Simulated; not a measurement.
# Collinear magnetic orders of CsEuCl3

Aim: find out whether CsEuCl3 carries moments, and which collinear order costs least.

Program: an electronic-structure code. Level of theory: PBEsol with U = 6 eV on Eu f; plane-wave spin-polarised DFT, collinear, default PAW files, self-consistent single point. Results are calculated unless marked as measured.

## Step 1: The structure

Symmetry: P4mm, No. 99, tetragonal system. The conventional cell has a = 5.588 Å, b = 5.588 Å, c = 5.619 Å, α = 90.00°, β = 90.00°, γ = 90.00°. Nearest to Cs lie 12 Cl at 3.95 to 3.96 Å. Eu has 6 Cl at 2.60 to 3.02 Å nearest. Nearest to Cl lie 2 Eu at 2.60 to 3.02 Å and 4 Cs at 3.95 Å. Nearest to Cl lie 2 Eu at 2.79 Å and 4 Cs at 3.96 Å. Farther neighbours and most contacts between anions are not listed.

## Step 2: Start 1: ferro +

The density is converged from the given moments; the state reached depends on that start.

All moments start parallel, the simplest order.

Input file input.yaml:

```yaml
crystal:
  lattice:
    - [5.588, 0.0, 0.0]
    - [0.0, 5.588, 0.0]
    - [0.0, 0.0, 5.619]
  atoms:
    - { symbol: Cs, position: [0.0, 0.0, 0.0] }
    - { symbol: Eu, position: [0.5, 0.5, 0.512], spin: 7.0 }
    - { symbol: Cl, position: [0.5, 0.5, 0.974] }
    - { symbol: Cl, position: [0.0, 0.5, 0.5] }
    - { symbol: Cl, position: [0.5, 0.0, 0.5] }
magnetization:
  spin_polarized: true
kpoints:
  mp_grid: { grid: [6, 6, 6] }
hamiltonian:
  xc: pbesol
  hubbard:
    sites: [{ species: Eu, l: f, u_eff: 6.0 }]
    projectors: ortho-atomic
scf:
  occupations: { method: fermi_dirac, width: 0.1 }
  lower_state_search: "off"
checkpoint:
  write: ground.run
  compress: false
  write_wavefunctions: false
  write_every: 100000
```

Launch:

```sh
$ dft run input.yaml --threads 4 --pin off --max-ram 8192MiB --backend cpu --events-out ev --progress --plain --runs-dir out
```

Numbers of over 12 decimals in the logs are rounded to 6 here.

What it wrote:

```text
Engine: dft, aarch64-unknown-linux-gnu
Pseudopotentials: kind: paw
Pseudopotential: Cs, paw, valence charge 9, recommended cutoff 420 eV (normal), Cs.paw
Pseudopotential: Eu, paw, valence charge 17, recommended cutoff 420 eV (normal), Eu.paw
Pseudopotential: Cl, paw, valence charge 7, recommended cutoff 420 eV (normal), Cl.paw
Functional definition: PBEsol
  exchange = pbesol_x
  correlation = pbesol_c
Crystal: 5 atoms, lattice volume = 175.457 Å³
Basis set: ecut = 420 eV, 3407 PW (Γ)
Bands: 33, of which v1, the nominal top of the filled ones, is band 24 counted from 1 (23 counted from 0)
Symmetry: 8 space group operations
Space group: P4mm (ITA 99), of the structure as read, at distance tolerance 5.6e-5 Å
Magnetic group: BNS 99.163 (UNI 823), of the structure as read, at distance tolerance 5.6e-5 Å
k-points: 40 of 216 (time reversal used)
Non-local potential: Cs, projectors of the file, l = 0: 3, l = 1: 2, l = 2: 2, l = 3: 2
Non-local potential: Eu, projectors of the file, l = 0: 3, l = 1: 2, l = 2: 2, l = 3: 3
Non-local potential: Cl, projectors of the file, l = 0: 2, l = 1: 2, l = 2: 2
PAW form: soft (Blöchl's): semilocal exchange-correlation on the pseudo side does not see the compensation charge
PAW frozen core: Cs, regenerated for the run's functional, and the local potential with it (the file was generated under x = pbe(κ = 0.804, μ = 0.219515), c = pbe(β = 0.066725))
PAW frozen core: Eu, regenerated for the run's functional, and the local potential with it (the file was generated under x = pbe(κ = 0.804, μ = 0.219515), c = pbe(β = 0.066725))
PAW frozen core: Cl, regenerated for the run's functional, and the local potential with it (the file was generated under x = pbe(κ = 0.804, μ = 0.219515), c = pbe(β = 0.066725))
PAW one-centre angular grid: Cs, 194 points (default); XC on 64 Gauss nodes
PAW one-centre angular grid: Eu, 590 points (default); XC on 64 Gauss nodes
PAW one-centre angular grid: Cl, 110 points (default); XC on 64 Gauss nodes
Initial density: superposition of atomic densities (chi_scale 0.1, normalization cell, long waves kept (reshape's long-wave potential 0.01 eV rms))
Starting moments: Σ|m| = 7 μB on 1 of 5 sites
Initial wavefunctions: pseudopotential atomic-orbital guess
Functional: x = pbesol(κ = 0.804, μ = 0.123457), c = pbesol(β = 0.046)
SCF iter   1: F=—  HF=-17442.976754 eV  |F-HF|=—  |Δ(HF+E_count)|=         —  Δρ=1.60e-1 (↑1.60e-1 ↓1.16e-1)  dr2=5.71e0  dr2_m=3.03e1  M=7.000 μB ∫|m|=7.345 μB  β_m=1.00  ethr=3.10e-3  ⟨swp⟩=9.0  Hψ=13230  notcnv=0
preconditioner: auto → Resta (q_TF=auto, 2.191 Å⁻¹)  ε∞=3.5  [insulator: Δε(μ)=3.782 eV  Ē_g=11.197 eV  σ=0.100 eV  W_gap=1.00  n_scr=26 (ndim 8)  ℏωp=17.7 eV  f_vac=0.009  D(μ)=0.00/eV (n_scr^D=0)  ε∞_Penn≈3.5]
spin=Collinear: Resta preconditioning applied to the charge; magnetization (m = ρ↑ − ρ↓) channel mixes plain (no charge-response kernel on spin).
SCF iter   2: F=—  HF=-17435.164350 eV  |F-HF|=—  |Δ(HF+E_count)|=    7.81e0  Δρ=2.91e-2 (↑2.91e-2 ↓1.39e-2)  dr2=1.62e0  dr2_m=5.94e-1  M=7.000 μB ∫|m|=7.182 μB  β_m=1.00  ethr=3.10e-3  ⟨swp⟩=3.3  Hψ=7194  notcnv=0  defer=158
SCF iter   3: F=—  HF=-17438.135506 eV  |F-HF|=—  |Δ(HF+E_count)|=    2.97e0  Δρ=5.83e-3 (↑5.83e-3 ↓4.14e-3)  dr2=3.23e-1  dr2_m=6.85e-3  M=7.000 μB ∫|m|=7.122 μB  β_m=1.00  ethr=3.10e-3  ⟨swp⟩=3.7  Hψ=6097  notcnv=0  defer=158
SCF iter   4: F=—  HF=-17440.211661 eV  |F-HF|=—  |Δ(HF+E_count)|=    2.08e0  Δρ=3.58e-3 (↑3.58e-3 ↓2.46e-3)  dr2=5.46e-2  dr2_m=5.39e-3  M=7.000 μB ∫|m|=7.107 μB  β_m=0.30  ethr=6.88e-4  ⟨swp⟩=4.0  Hψ=6586  notcnv=0  defer=128
SCF iter   5: F=—  HF=-17442.081396 eV  |F-HF|=—  |Δ(HF+E_count)|=    1.87e0  Δρ=3.14e-3 (↑1.04e-3 ↓3.14e-3)  dr2=1.70e-2  dr2_m=3.66e-3  M=7.000 μB ∫|m|=7.104 μB  β_m=0.30  ethr=1.16e-4  ⟨swp⟩=2.1  Hψ=5450  notcnv=0  defer=129
SCF iter   6: F=—  HF=-17442.850887 eV  |F-HF|=—  |Δ(HF+E_count)|=   7.69e-1  Δρ=3.08e-3 (↑3.08e-3 ↓2.45e-3)  dr2=2.32e-3  dr2_m=1.19e-2  M=7.000 μB ∫|m|=7.098 μB  β_m=0.30  ethr=3.62e-5  ⟨swp⟩=2.4  Hψ=5352  notcnv=0  defer=130
SCF iter   7: F=—  HF=-17443.185419 eV  |F-HF|=—  |Δ(HF+E_count)|=   3.35e-1  Δρ=2.31e-3 (↑1.81e-3 ↓2.31e-3)  dr2=6.43e-4  dr2_m=6.74e-3  M=7.000 μB ∫|m|=7.097 μB  β_m=0.30  ethr=4.94e-6  ⟨swp⟩=2.1  Hψ=4549  notcnv=0  defer=130
SCF iter   8: F=—  HF=-17443.338145 eV  |F-HF|=—  |Δ(HF+E_count)|=   1.53e-1  Δρ=1.89e-3 (↑1.89e-3 ↓1.79e-3)  dr2=7.27e-5  dr2_m=5.45e-3  M=7.000 μB ∫|m|=7.096 μB  β_m=0.30  ethr=1.37e-6  ⟨swp⟩=2.1  Hψ=4535  notcnv=0  defer=130
Mixer restart at iter 8: flushing history
spin-set hold released at iteration 8 (site moments contracting): the magnetisation degrees of freedom join the quasi-Newton model from the next iteration; the mixer history was flushed
SCF iter   9: F=—  HF=-17443.410171 eV  |F-HF|=—  |Δ(HF+E_count)|=   7.20e-2  Δρ=1.52e-3 (↑1.35e-3 ↓1.52e-3)  dr2=5.27e-5  dr2_m=3.29e-3  M=7.000 μB ∫|m|=7.096 μB  β_m=0.65  ethr=1.55e-7  ⟨swp⟩=3.0  Hψ=5035  notcnv=0  defer=131
SCF iter  10: F=—  HF=-17443.483520 eV  |F-HF|=—  |Δ(HF+E_count)|=   7.33e-2  Δρ=9.56e-4 (↑9.56e-4 ↓2.21e-4)  dr2=7.45e-4  dr2_m=5.53e-4  M=7.000 μB ∫|m|=7.094 μB  β_m=0.55  ethr=1.12e-7  ⟨swp⟩=3.1  Hψ=6604  notcnv=0  defer=133
SCF iter  11: F=—  HF=-17443.483052 eV  |F-HF|=—  |Δ(HF+E_count)|=   4.68e-4  Δρ=2.60e-4 (↑2.60e-4 ↓2.45e-4)  dr2=7.26e-7  dr2_m=1.02e-4  M=7.000 μB ∫|m|=7.095 μB  β_m=0.77  ethr=1.12e-7  ⟨swp⟩=2.6  Hψ=4891  notcnv=0  defer=130
SCF iter  12: F=—  HF=-17443.483135 eV  |F-HF|=—  |Δ(HF+E_count)|=   8.25e-5  Δρ=6.70e-5 (↑6.70e-5 ↓3.89e-5)  dr2=1.25e-6  dr2_m=4.45e-6  M=7.000 μB ∫|m|=7.095 μB  β_m=0.89  ethr=1.55e-9  ⟨swp⟩=3.1  Hψ=5678  notcnv=0  defer=130
SCF iter  13: F=-17443.483136 eV  HF=-17443.483136 eV  |F-HF|=2.56e-8  |Δ(HF+E_count)|=   1.32e-6  Δρ=2.24e-6 (↑2.24e-6 ↓2.06e-6)  dr2=7.01e-9  dr2_m=6.19e-9  M=7.000 μB ∫|m|=7.095 μB  ethr=2.13e-10  ⟨swp⟩=14.4  Hψ=17353  notcnv=0
SCF 1 converged in 13 iterations: F = -17443.483136 eV  dr2 = 7.01e-9
  greatest PAW one-centre occupation: 1.000 electrons in one spin orbital (limit 2), on the Eu atom at site 1 (counted from 0), in its partial waves of l = 0
SCF converged after 13 iterations
Magnetization: 7.0000 μB (27.0000 up, 20.0000 down)
Absolute magnetization: 7.0955 μB (∫|ρ↑−ρ↓|, with the PAW one-centre terms)
Spin contamination: 0.0065 ħ² per cell (⟨S²⟩ above its minimum at these occupations)
Per-site moments (μB) at R_I (Å): [(0.00102098, 1.631030), (6.782448, 1.070841), (-0.014464, 1.070841), (-0.013190, 1.152861), (-0.013190, 1.152861)]
Free energy (F): -17443.483136 eV
Harris-Foulkes:  -17443.483136 eV  (|F-HF|=2.56e-8)
Internal energy: -17443.483136 eV  (E = F + TS)
E sigma→0 (E₀):  -17443.483136 eV
Entropy (-TS):   -0.000000 eV (-0.000 meV/atom)
Fermi energy:    5.872836 eV
--- Per-component energies (eV) ---
  E_band       = -210.359664
  E_kinetic    = 976.301726
  E_local      = -3909.032372  (includes V_loc(G=0)·N_el)
  E_nonlocal   = 604.074196
  E_hartree    = 1538.134419
  E_xc         = -666.371914
  E_vxc        = -692.366170  (∫ρ·V_xc dr)
  E_hubbard    = 0.147042  (on-site DFT+U / exact-exchange correction)
  E_vhub       = -20.667300  (the Hubbard potential's part of the band-sum identity)
  E_paw        = -13201.806910  (= ΣΔE_a)
  E_vpaw       = -244.939037  (= ΣTr[D̂ρ^β])
  E_aug_tail   = 0.000278  (compensation charges beyond the density's cutoff)
  E_ewald      = -2785.895888
  E_core_change = 0.966287  (= ΣΔE_core)
  E_smearing   = -0.000000  (= −TS)
  E_closure    = -0.000000  (closes the sum)
  Σ components = -17443.483136   (vs F -17443.483136, Δ=0.00e0)
Occupation matrices written to <dir>
```

Elapsed: 21 s, on 4 threads of Arm Neoverse V2, shared host; peak memory 0.72 GiB.

In the SCF lines HF is the Harris–Foulkes energy and dr2 the Hartree energy of the density residual, in eV; the loop may stop once dr2 is under the threshold and the program's other checks hold. Hψ counts applications of the Hamiltonian.

Site moment by atom:

| atom | site moment (μB) |
| --- | --- |
| Cs1 | 0.00 |
| Eu2 | 6.78 |
| Cl3 | -0.01 |
| Cl4 | -0.01 |
| Cl5 | -0.01 |

The run ends ferromagnetic, with moments up to 6.78 μB.

## Step 3: Order 2, typed as antiferro q=(1/2,1/2,0) +−

Wavevectors q are in fractions of the reciprocal vectors of the first cell as typed.

Opposed moments come next; the k mesh has the same density, so that energies compare.

This order needs a doubled cell of 10 atoms.

input.yaml, the sections that differ from step 2:

```yaml
crystal:
  lattice:
    - [11.176, 0.0, 0.0]
    - [5.588, 5.588, 0.0]
    - [0.0, 0.0, 5.619]
  atoms:
    - { symbol: Cs, position: [0.0, 0.0, 0.0] }
    - { symbol: Cs, position: [0.5, 0.0, 0.0] }
    - { symbol: Eu, position: [0.0, 0.5, 0.512], spin: 7.0 }
    - { symbol: Eu, position: [0.5, 0.5, 0.512], spin: -7.0 }
    - { symbol: Cl, position: [0.0, 0.5, 0.974] }
    - { symbol: Cl, position: [0.5, 0.5, 0.974] }
    - { symbol: Cl, position: [0.75, 0.5, 0.5] }
    - { symbol: Cl, position: [0.25, 0.5, 0.5] }
    - { symbol: Cl, position: [0.25, 0.0, 0.5] }
    - { symbol: Cl, position: [0.75, 0.0, 0.5] }
kpoints:
  mp_grid: { grid: [3, 6, 6] }
# magnetization, hamiltonian, scf, checkpoint: as in step 2
```

What it wrote:

```text
[...]
Crystal: 10 atoms, lattice volume = 350.915 Å³
Basis set: ecut = 420 eV, 6811 PW (Γ)
Bands: 65, of which v1, the nominal top of the filled ones, is band 47 counted from 1 (46 counted from 0)
Symmetry: 8 space group operations
[...]
k-points: 24 of 108 (time reversal used)
[...]
Starting moments: Σ|m| = 14 μB on 2 of 10 sites
Starting magnetic order: antiferromagnet; a translation exchanges its spin sublattices: spin-degenerate at every k-point
[...]
the translation (0.5, 0, 0) carries every atom to within crystal.symmetry.tolerance of an atom of its element with the starting moment reversed, but both spin channels are solved: the dense FFT box has an odd point count along it
SCF iter   1: F=—  HF=-34885.993586 eV  |F-HF|=—  |Δ(HF+E_count)|=         —  Δρ=1.40e-1 (↑1.40e-1 ↓1.40e-1)  dr2=1.14e1  dr2_m=6.07e1  M=0.000 μB ∫|m|=14.676 μB  β_m=1.00  ethr=3.10e-3  ⟨swp⟩=12.8  Hψ=18887  notcnv=0
[...]
SCF iter  13: F=-34886.965871 eV  HF=-34886.965871 eV  |F-HF|=4.88e-9  |Δ(HF+E_count)|=   1.24e-7  Δρ=1.96e-6 (↑1.96e-6 ↓1.29e-6)  dr2=2.60e-8  dr2_m=3.42e-9  M=0.000 μB ∫|m|=14.184 μB  ethr=1.06e-10  ⟨swp⟩=3.2  Hψ=7492  notcnv=0
SCF 1 converged in 13 iterations: F = -34886.965871 eV  dr2 = 2.60e-8
[...]
SCF converged after 13 iterations
Magnetization: 0.0000 μB (47.0000 up, 47.0000 down)
Absolute magnetization: 14.1843 μB (∫|ρ↑−ρ↓|, with the PAW one-centre terms)
[...]
Per-site moments (μB) at R_I (Å): [(-9.556489553579338e-8, 1.631030), (-9.556489645086614e-8, 1.631030), (6.783966, 1.070841), (-6.783950, 1.070841), (-0.014366, 1.070841), (0.014365, 1.070841), (-5.747392666504293e-7, 1.152861), (-5.747392696823871e-7, 1.152861), (-5.747392693520689e-7, 1.152861), (-5.747392696324867e-7, 1.152861)]
Free energy (F): -34886.965871 eV
[...]
Internal energy: -34886.965871 eV  (E = F + TS)
E sigma→0 (E₀):  -34886.965871 eV
Entropy (-TS):   -0.000000 eV (-0.000 meV/atom)
Fermi energy:    5.870882 eV
[...]
Occupation matrices written to <dir>
```

Run time: 39 s. Hardware: 4 threads; peak memory 1.4 GiB.

Site moment by atom:

| atom | site moment (μB) |
| --- | --- |
| Cs1 | 0.00 |
| Cs2 | 0.00 |
| Eu3 | 6.78 |
| Eu4 | -6.78 |
| Cl5 | -0.01 |
| Cl6 | 0.01 |
| Cl7 | 0.00 |
| Cl8 | 0.00 |
| Cl9 | 0.00 |
| Cl10 | 0.00 |

The run ends antiferromagnetic, with moments up to 6.78 μB.

## Step 4: Run 3 (antiferro q=(0,0,1/2) +−)

A self-consistent run from these starting moments shows which magnetic state they lead to.

The cell is doubled to 10 atoms to hold this order.

This run holds the same structure in another cell (a 11.176 → 5.588 Å, b 7.903 → 5.588 Å, c 5.619 → 11.238 Å, γ 45.0 → 90.0°).

input.yaml, the sections that differ from step 3:

```yaml
crystal:
  lattice:
    - [5.588, 0.0, 0.0]
    - [0.0, 5.588, 0.0]
    - [0.0, 0.0, 11.238]
  atoms:
    - { symbol: Cs, position: [0.0, 0.0, 0.0] }
    - { symbol: Cs, position: [0.0, 0.0, 0.5] }
    - { symbol: Eu, position: [0.5, 0.5, 0.256], spin: 7.0 }
    - { symbol: Eu, position: [0.5, 0.5, 0.756], spin: -7.0 }
    - { symbol: Cl, position: [0.5, 0.5, 0.487] }
    - { symbol: Cl, position: [0.5, 0.5, 0.987] }
    - { symbol: Cl, position: [0.0, 0.5, 0.25] }
    - { symbol: Cl, position: [0.0, 0.5, 0.75] }
    - { symbol: Cl, position: [0.5, 0.0, 0.25] }
    - { symbol: Cl, position: [0.5, 0.0, 0.75] }
kpoints:
  mp_grid: { grid: [6, 6, 3] }
# magnetization, hamiltonian, scf, checkpoint: as in step 3
```

What it wrote:

```text
[...]
Crystal: 10 atoms, lattice volume = 350.915 Å³
Basis set: ecut = 420 eV, 6825 PW (Γ)
Bands: 65, of which v1, the nominal top of the filled ones, is band 47 counted from 1 (46 counted from 0)
Symmetry: 8 space group operations
[...]
k-points: 20 of 108 (time reversal used)
[...]
Starting moments: Σ|m| = 14 μB on 2 of 10 sites
[...]
Free energy (F): -34886.965984 eV
[...]
Internal energy: -34886.965984 eV  (E = F + TS)
E sigma→0 (E₀):  -34886.965984 eV
Entropy (-TS):   -0.000000 eV (-0.000 meV/atom)
Fermi energy:    5.873436 eV
[...]
Occupation matrices written to <dir>
[key lines of the parts left out:]
SCF converged after 13 iterations
Magnetization: 0.0000 μB (47.0000 up, 47.0000 down)
```

Elapsed: 19 s, on 4 threads; peak memory 1.2 GiB; 73 s of CPU time.

Site moment by atom:

| atom | site moment (μB) |
| --- | --- |
| Cs1 | 0.00 |
| Cs2 | 0.00 |
| Eu3 | 6.78 |
| Eu4 | -6.78 |
| Cl5 | 0.00 |
| Cl6 | 0.00 |
| Cl7 | -0.01 |
| Cl8 | 0.01 |
| Cl9 | -0.01 |
| Cl10 | 0.01 |

The run ends antiferromagnetic, with moments up to 6.78 μB.

## Step 5: Order 4, typed as antiferro q=(0,1/2,0) +−

The cell is doubled to 10 atoms to hold this order.

This run holds the same structure in another cell (b 5.588 → 11.176 Å, c 11.238 → 5.619 Å).

input.yaml, the sections that differ from step 4:

```yaml
crystal:
  lattice:
    - [5.588, 0.0, 0.0]
    - [0.0, 11.176, 0.0]
    - [0.0, 0.0, 5.619]
  atoms:
    - { symbol: Cs, position: [0.0, 0.0, 0.0] }
    - { symbol: Cs, position: [0.0, 0.5, 0.0] }
    - { symbol: Eu, position: [0.5, 0.25, 0.512], spin: 7.0 }
    - { symbol: Eu, position: [0.5, 0.75, 0.512], spin: -7.0 }
    - { symbol: Cl, position: [0.5, 0.25, 0.974] }
    - { symbol: Cl, position: [0.5, 0.75, 0.974] }
    - { symbol: Cl, position: [0.0, 0.25, 0.5] }
    - { symbol: Cl, position: [0.0, 0.75, 0.5] }
    - { symbol: Cl, position: [0.5, 0.0, 0.5] }
    - { symbol: Cl, position: [0.5, 0.5, 0.5] }
kpoints:
  mp_grid: { grid: [6, 3, 6] }
# magnetization, hamiltonian, scf, checkpoint: as in step 4
```

What it wrote:

```text
[...]
Crystal: 10 atoms, lattice volume = 350.915 Å³
Basis set: ecut = 420 eV, 6845 PW (Γ)
Bands: 65, of which v1, the nominal top of the filled ones, is band 47 counted from 1 (46 counted from 0)
Symmetry: 4 space group operations
[...]
k-points: 32 of 108 (time reversal used)
[...]
Starting moments: Σ|m| = 14 μB on 2 of 10 sites
[...]
Free energy (F): -34886.966039 eV
[...]
Internal energy: -34886.966039 eV  (E = F + TS)
E sigma→0 (E₀):  -34886.966039 eV
Entropy (-TS):   -0.000000 eV (-0.000 meV/atom)
Fermi energy:    5.873599 eV
[...]
Occupation matrices written to <dir>
[key lines of the parts left out:]
SCF converged after 12 iterations
Magnetization: -0.0000 μB (47.0000 up, 47.0000 down)
```

Elapsed: 48 s, on 4 threads; peak memory 1.6 GiB; 3.1 min of CPU time.

The run ends antiferromagnetic, with moments up to 6.78 μB.

## Step 6: Order 5, typed as antiferro q=(0,1/2,1/2) +−

This order needs a doubled cell of 10 atoms.

This run holds the same structure in another cell (c 5.619 → 7.925 Å, α 90.0 → 45.2°).

input.yaml, the sections that differ from step 5:

```yaml
crystal:
  lattice:
    - [5.588, 0.0, 0.0]
    - [0.0, 11.176, 0.0]
    - [0.0, 5.588, 5.619]
  atoms:
    - { symbol: Cs, position: [0.0, 0.0, 0.0] }
    - { symbol: Cs, position: [0.0, 0.5, 0.0] }
    - { symbol: Eu, position: [0.5, 0.994, 0.512], spin: 7.0 }
    - { symbol: Eu, position: [0.5, 0.494, 0.512], spin: -7.0 }
    - { symbol: Cl, position: [0.5, 0.763, 0.974] }
    - { symbol: Cl, position: [0.5, 0.263, 0.974] }
    - { symbol: Cl, position: [0.0, 0.0, 0.5] }
    - { symbol: Cl, position: [0.0, 0.5, 0.5] }
    - { symbol: Cl, position: [0.5, 0.75, 0.5] }
    - { symbol: Cl, position: [0.5, 0.25, 0.5] }
# magnetization, kpoints, hamiltonian, scf, checkpoint: as in step 5
```

What it wrote:

```text
[...]
Crystal: 10 atoms, lattice volume = 350.915 Å³
Basis set: ecut = 420 eV, 6835 PW (Γ)
Bands: 65, of which v1, the nominal top of the filled ones, is band 47 counted from 1 (46 counted from 0)
Symmetry: 4 space group operations
[...]
k-points: 32 of 108 (time reversal used)
[...]
Starting moments: Σ|m| = 14 μB on 2 of 10 sites
[...]
Free energy (F): -34886.965817 eV
[...]
Internal energy: -34886.965817 eV  (E = F + TS)
E sigma→0 (E₀):  -34886.965817 eV
Entropy (-TS):   -0.000000 eV (-0.000 meV/atom)
Fermi energy:    5.870907 eV
[...]
Occupation matrices written to <dir>
[key lines of the parts left out:]
SCF converged after 13 iterations
Magnetization: 0.0000 μB (47.0000 up, 47.0000 down)
```

Wall time 53 s (4 threads); peak memory 1.7 GiB.

The run ends antiferromagnetic, with moments up to 6.78 μB.

## Step 7: The states side by side

Lowest of the starts tried; no proof of the ground state. Ranking, by row:

| typed order | final state | order kept | energy over the lowest (meV an atom) | energy (meV a magnetic atom) | largest moment (μB) | net moment (μB a cell) | atoms |
| --- | --- | --- | --- | --- | --- | --- | --- |
| ferro + | ferromagnetic | yes | 0 | 0 | 6.782 | 7 | 5 |
| antiferro q=(0,1/2,0) +- | antiferromagnetic | yes | 0.023 | 0.116 | 6.783 | 0 | 10 |
| antiferro q=(0,0,1/2) +- | antiferromagnetic | yes | 0.029 | 0.144 | 6.783 | 0 | 10 |
| antiferro q=(1/2,1/2,0) +- | antiferromagnetic | yes | 0.04 | 0.2 | 6.784 | 0 | 10 |
| antiferro q=(0,1/2,1/2) +- | antiferromagnetic | yes | 0.045 | 0.227 | 6.784 | 0 | 10 |

## Step 8: What came out

| Item | Value |
| --- | --- |
| lowest state found | ferromagnetic (typed ferro +) |
| largest site moment in that state | 6.78 μB |
| net moment a cell in that state | 7 μB |
| next state | antiferromagnetic, 0.116 meV a magnetic atom higher |

Of the runs that finished, the ferromagnetic state from the start «ferro +» lies lowest, with moments up to 6.78 μB, 0.12 meV a magnetic atom below the next, an antiferromagnetic state. The two lowest states lie so close that the mesh, the functional or spin–orbit coupling could swap them. The moments on Eu change by no more than 1 % between the orders, so they keep their size.

**Limits.** Only 5 distinct end states were reached, which is no proof of the ground state: further patterns and wavevectors are not in the ranking. The cell is a database entry; whether it is the phase that this substance takes at low temperature was not checked, so the results belong to this structure alone. The program's own search for lower states was off in the run that this rests on. The 4f shell is half filled, so it carries no orbital moment to first order.

[Logs and program files are shortened in this print: banners, set-up blocks, solver, clock and traceback lines can be left out without a mark of their own.]

[Logs are printed without paths, hosts, clocks, repeated set-up lines and the standing remarks that a program may print on its own settings, such as how far it seeks lower states.]

[Hosts, paths, dates, database ids (printed as entryN), source tags and the programs' standing remarks are cut or masked in the printed files.]

[Where a cell is said to come from a database of computed structures, the database is the Materials Project.]
